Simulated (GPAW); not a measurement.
**Optical response of MoSe2**

The structure is hexagonal, space group P6_3/mmc (No. 194). The conventional cell has a = 3.288 Å, b = 3.288 Å, c = 12.900 Å, α = 90.00°, β = 90.00°, γ = 120.00°. Mo has 6 Se at 2.49 Å nearest. Se has 3 Mo at 2.49 Å nearest. Farther neighbours and most contacts between anions are not listed.

* method: DFT, LDA, plane-wave PAW (GPAW data sets), scalar-relativistic, RPA, optical limit (and 2 further levels or steps)
* program: GPAW 26.7.0
* settings of one run: response mesh 12×12×3, line width 0.15 eV, local field cutoff 50 eV, cutoff 500 eV, RPA kernel
* cost: 3 runs, 12 min in all on 1 thread of Arm Neoverse V1, shared host (the runs of this entry)
* notes: The database entry behind the starting cell has ideal inner coordinates that were not refined. In this version of GPAW the matrix elements of the optical limit are incomplete, which can lower ε − 1 by up to a tenth where first-row anions or d states rule, and shift it by more in d metals. Excitons and phonon-assisted transitions are missing; LDA gaps are as a rule too small, which pulls the onset down and ε∞ up. Distinct maxima of Im ε, read by a parabola through the highest points, lie at 2.79 eV (22) and 9.96 eV (4.4) for E ∥ x.
* electronic dielectric constant ε∞, mean over x, y and z (by symmetry where fewer were run) (RPA): 12.4
* main peak of Im epsilon, first axis: 2.79 eV

At this level (LDA, RPA) MoSe2 has a mean ε∞ = 12.4 and n = 4.04 at 1550 nm (E ∥ x), and Im ε peaks at 2.8 eV (E ∥ x). On the mesh the gap is 0.82 eV and the least direct gap 1.36 eV, so on this mesh the band edges lie at different points.

[Hosts, paths, dates, database ids (printed as entryN), source tags and the programs' standing remarks are cut or masked in the printed files.]
